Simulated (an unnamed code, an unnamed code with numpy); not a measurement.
# SiC (Moissanite 3C): band edges, effective masses and transport, part 2 of 2

Aim: where do the bands of SiC (Moissanite 3C) have their extrema, how heavy are electrons and holes, and what Seebeck coefficient follows?

unnamed code; DFT PBE, scalar-relativistic, plane waves, norm-conserving pseudopotentials.

So far, gap on the ground-state mesh (eV): 1.35 in steps 2, 3 and 5.

## 6. Transport from the interpolated bands

Boltzmann transport with one relaxation time: doping only moves the chemical potential, and τ drops out of the Seebeck and Hall coefficients.

This step: DFT PBE, scalar-relativistic, plane waves, norm-conserving pseudopotentials (unnamed code with numpy post-processing).

Numbers from this step:

- hole density-of-states mass at 300 K: 3.18 m_e, all valleys
- electron density-of-states mass at 300 K: 0.687 m_e, all valleys; rough where light
- gap used: 1.349 eV

Rigid bands, constant relaxation time; rows that the mesh does not resolve are left out; x, y and z agree. Transport, by row, the first 40 of 47 rows:

```
T (K)  doping (cm^-3, + holes)  mu - E_VBM (eV)  S x (uV/K)  sigma/tau x (1/(Ω m s))  kappa_e/tau x (W/(m K s))  S² sigma/tau x (W/(m K² s))  R_H, B along z (cm³/C)  Lorenz number (1e-8 V²/K²)  conductivity mass (m_e)  minority/majority carriers  mean S with tau ~ 1/DOS (uV/K)
  300                 -1.00e21            1.836       -21.9                  7.78e19                    5.64e14                      3.74e10                -0.00571                        2.41                    0.362                    2.00e-32                             -10
  300                 -3.00e20            1.577       -45.9                  2.60e19                    1.83e14                      5.47e10                 -0.0193                        2.35                    0.325                    1.50e-27                           -27.2
  300                 -1.00e20            1.457       -89.6                  9.14e18                    5.97e13                      7.34e10                 -0.0576                        2.17                    0.308                    4.80e-25                           -62.7
  300                 -1.00e19            1.346        -250                  9.45e17                    5.34e12                      5.91e10                  -0.574                        1.88                    0.298                    3.50e-22                            -203
  300                 -3.00e18             1.31      -350.2                  2.84e17                    1.57e12                      3.48e10                   -1.91                        1.84                    0.298                    4.60e-21                          -300.4
  300                 -1.00e18            1.281      -443.8                  9.48e16                    5.21e11                      1.87e10                   -5.74                        1.83                    0.297                    4.30e-20                          -393.3
  300                 -1.00e17            1.221      -641.7                  9.48e15                    5.20e10                       3.90e9                   -57.4                        1.83                    0.297                    4.40e-18                          -590.9
  300                  1.00e17           0.1876       832.8                  5.05e15                    2.39e10                       3.50e9                    53.4                        1.58                    0.558                    4.40e-18                           798.2
  300                  1.00e18           0.1281       634.4                  5.05e16                    2.39e11                      2.03e10                    5.34                        1.58                    0.558                    4.40e-20                           599.8
  300                  3.00e18           0.0995       539.8                  1.51e17                    7.19e11                      4.41e10                    1.78                        1.58                    0.559                    4.90e-21                           505.3
  300                  1.00e19            0.068       436.3                  5.04e17                    2.40e12                      9.59e10                   0.532                        1.59                    0.559                    4.30e-22                           402.2
  300                  3.00e19           0.0384       342.3                  1.51e18                    7.24e12                      1.76e11                   0.176                         1.6                    0.561                    4.60e-23                           309.3
  300                  1.00e20           0.0032       240.9                  4.95e18                    2.45e13                      2.87e11                   0.052                        1.65                    0.569                    3.50e-24                           211.3
  300                  3.00e20          -0.0369       153.1                  1.43e19                    7.69e13                      3.35e11                  0.0165                         1.8                    0.592                    2.50e-25                           129.4
  300                  1.00e21          -0.1102          76                  4.30e19                    2.80e14                      2.48e11                 0.00446                        2.17                    0.656                    4.40e-27                            54.9
  600                 -1.00e21            1.831       -43.4                  7.73e19                    1.09e15                      1.46e11                -0.00571                        2.36                    0.364                    1.70e-16                           -21.4
  600                 -3.00e20            1.567       -88.2                  2.57e19                    3.35e14                      2.00e11                 -0.0193                        2.18                     0.33                    9.10e-14                           -57.3
  600                 -1.00e20            1.437      -154.5                  8.94e18                    1.07e14                      2.13e11                 -0.0577                        1.99                    0.315                    3.40e-12                          -116.1
  600                 -3.00e19            1.346      -245.8                  2.73e18                    3.09e13                      1.65e11                  -0.192                        1.88                     0.31                    6.60e-11                          -201.1
  600                 -1.00e19             1.28      -336.7                  9.15e17                    1.01e13                      1.04e11                  -0.576                        1.85                    0.308                    7.00e-10                          -289.4
  600                 -3.00e18            1.215      -439.1                  2.75e17                    3.02e12                      5.30e10                   -1.92                        1.83                    0.307                     8.30e-9                          -390.8
  600                 -1.00e18            1.157      -533.4                  9.18e16                    1.01e12                      2.61e10                   -5.76                        1.83                    0.307                     7.60e-8                          -484.8
  600                 -1.00e17            1.038      -731.6                  9.18e15                    1.01e11                       4.91e9                   -57.6                        1.83                    0.307                     7.70e-6                          -682.9
  600                  1.00e17           0.4288         912                  4.53e15                    4.52e10                       3.77e9                    48.5                        1.66                    0.622                     7.70e-6                           879.7
  600                  1.00e18           0.3097       713.6                  4.53e16                    4.49e11                      2.31e10                    4.85                        1.65                    0.622                     7.70e-8                           681.7
  600                  3.00e18           0.2528         619                  1.36e17                    1.35e12                      5.20e10                    1.62                        1.65                    0.623                     8.50e-9                           587.1
  600                  1.00e19           0.1902       515.4                  4.52e17                    4.50e12                      1.20e11                   0.485                        1.66                    0.623                    7.60e-10                           483.5
  600                  3.00e19           0.1325         421                  1.35e18                    1.35e13                      2.40e11                   0.161                        1.66                    0.624                    8.30e-11                           389.3
  600                  1.00e20            0.067       318.4                  4.48e18                    4.55e13                      4.54e11                   0.048                        1.69                    0.629                    7.00e-12                           287.3
  600                  3.00e20          9.00e-4       227.2                  1.32e19                    1.39e14                      6.81e11                  0.0157                        1.76                    0.641                    6.50e-13                           197.2
  600                  1.00e21          -0.0942       136.3                  4.18e19                    4.89e14                      7.76e11                 0.00446                        1.95                    0.675                    3.10e-14                           108.9
  900                 -1.00e21            1.822       -64.5                  7.66e19                    1.57e15                      3.19e11                 -0.0057                        2.27                    0.368                    4.50e-11                           -33.9
  900                 -3.00e20             1.55        -124                  2.52e19                    4.68e14                      3.87e11                 -0.0192                        2.06                    0.336                     5.00e-9                           -85.1
  900                 -1.00e20            1.403      -200.5                  8.71e18                    1.51e14                      3.50e11                 -0.0578                        1.92                    0.324                     1.00e-7                          -156.4
  900                 -3.00e19            1.286      -296.9                  2.65e18                    4.43e13                      2.34e11                  -0.193                        1.86                    0.319                     1.50e-6                          -249.5
  900                 -1.00e19            1.194      -389.4                  8.87e17                    1.47e13                      1.35e11                  -0.577                        1.84                    0.318                     1.50e-5                          -340.8
  900                 -3.00e18            1.098      -492.2                  2.67e17                    4.45e12                      6.46e10                   -1.92                        1.86                    0.317                     1.70e-4                          -443.3
  900                 -1.00e18            1.013      -585.3                  8.91e16                    1.68e12                      3.05e10                   -5.76                        2.09                    0.317                      0.0015                          -537.4
  900                 -1.00e17           0.8434      -671.3                  1.07e16                    1.96e12                       4.81e9                   -44.5                        20.4                        -                        0.12                            -713
  900                  1.00e17           0.6784       570.1                  6.04e15                    3.25e12                       1.96e9                    9.26                        59.8                        -                        0.12                          -328.8
```

Mean of the diagonal. Table of Seebeck coefficient by p-type doping:

```
p-type doping (cm^-3)  300 K (μV/K)  600 K (μV/K)  900 K (μV/K)
               1.0e17           833           912           570
               1.0e18           634           714           756
               3.0e18           540           619           667
               1.0e19           436           515           564
               3.0e19           342           421           470
               1.0e20           241           318           367
               3.0e20           153           227           274
               1.0e21            76           136           179
```

Density of states against energy, zero at the valence-band maximum; read off at these points:

```
energy (eV)  density of states (states/eV/cell)
      -1.50                                1.06
      -1.40                               0.996
      -1.38                                1.07
      -1.30                               0.994
      -1.28                                1.08
      -1.24                                1.07
      -1.20                               0.961
      -1.14                                1.05
      -1.10                                1.07
      -1.00                                0.82
      -0.90                                0.71
      -0.80                               0.645
      -0.70                               0.527
      -0.60                               0.541
      -0.50                               0.486
      -0.40                               0.394
      -0.30                               0.380
      -0.20                               0.315
      -0.10                               0.235
       0.00                               0.017
       0.10                                   0
       0.20                                   0
       0.30                                   0
       0.40                                   0
       0.50                                   0
       0.60                                   0
       0.70                                   0
       0.80                                   0
       0.90                                   0
       1.00                                   0
       1.10                                   0
       1.20                                   0
       1.30                                   0
       1.40                              0.0200
       1.50                               0.029
       1.60                               0.046
       1.70                              0.0560
       1.80                               0.063
       1.90                              0.0890
       2.00                               0.079
       2.10                                 0.1
       2.20                               0.113
       2.30                               0.131
       2.40                               0.139
       2.50                               0.157
       2.60                               0.188
       2.70                               0.204
       2.80                               0.225
```

Settings: bands on 20×20×20 points, 1607 star functions (5 a point), sums on 120×120×120; no shift of the gap.

The thermal density-of-states mass of electrons, 0.69 mₑ, agrees with 0.68 mₑ from the curvature and the valley count.

## 7. Results

- gap: 1.349 eV, indirect
- valence-band maximum: Γ
- conduction-band minimum: X
- electron masses (mₑ): 0.227, 0.227, 0.673
- electron valleys: 3
- hole masses along [100], from the top branch down (mₑ): 0.592, 0.592, 0.367
- hole masses along [111], from the top branch down (mₑ): 1.65, 1.65, 0.205
- Seebeck coefficient at 300 K, n-type 1e19 cm⁻³ (x, y, z): -250, -250, -250 µV/K
- Seebeck coefficient at 300 K, p-type 1e19 cm⁻³ (x, y, z): 436, 436, 436 µV/K

**Reading.** SiC (Moissanite 3C) has an indirect gap of 1.35 eV at this level, from Γ to X, with conductivity masses of 0.29 mₑ (from the curvature) for electrons and 0.56 mₑ (thermal average) for holes. The conduction valley is anisotropic: its heaviest mass is 3.0 times its lightest. The valence top is 3-fold degenerate, so holes have several branches whose masses depend on direction. At 1e20 cm⁻³ and 300 K the power factor over τ is larger for holes, by a factor of 3.9; equal relaxation times are assumed, which favours heavy bands. At low doping and high temperature, carriers excited across this gap cut the Seebeck coefficient and raise the Lorenz number. Between 1e17 and 1e18 cm⁻³ the Seebeck coefficient of holes falls by 198 µV/K, the (k/e) ln 10 = 198 µV/K a decade of a non-degenerate gas. At 300 K and 1e18 cm⁻³ the holes give a Lorenz number of 1.58e-8 V²/K², against 1.86e-8 for one parabolic band: bands that are flat along one direction or narrow against kT pull it down (1.49e-8 in two dimensions). Semilocal functionals usually give gaps that are too small, and light masses that are too light along with them. The cell is held at the given size, where this functional leaves a pressure of 3.4 GPa; gaps, masses and elastic constants belong to that cell. Without spin–orbit coupling the valence top is threefold; the coupling would split off one band and change the heavy-hole masses.

Comparison with the measured values:

| quantity | measured | PBE norm-conserving |
| --- | --- | --- |
| band gap (least gap) (eV) | 2.4 | 1.35 (-1.05 eV) |

Measured values from pmc:7200658 (2020).

How well it matches: The band gap is off by -1.05 eV: a clear miss. Local and semilocal functionals usually give gaps below the measured ones. Zero-point and thermal motion shift the measured gap.

Measured cost of this study's runs, whether or not they are used above (unnamed code, PBE, SiC, 2 atoms, cutoff 1115.7 eV), all on 4 threads of Arm Neoverse V1, shared host:

| run | k-mesh | dense mesh | wall time |
| --- | --- | --- | --- |
| SCF | 8×8×8 | – | 1.2 s |
| SCF | 10×10×10 | – | 1.3 s |
| SCF, dense-mesh levels and bands, from a saved state | 10×10×10 | 20×20×20 | 5.4 s |
| SCF and states at listed k-points, from a saved state | 10×10×10 | – | 2.8 s |

[Launcher and loader lines and one remark on files are left out of these logs.]

[Logs are printed without paths, hosts, clocks, repeated set-up lines and the standing remarks that a program may print on its own settings, such as how far it seeks lower states.]

[Hosts, paths, dates, database ids (printed as entryN), source tags and the programs' standing remarks are cut or masked in the printed files.]
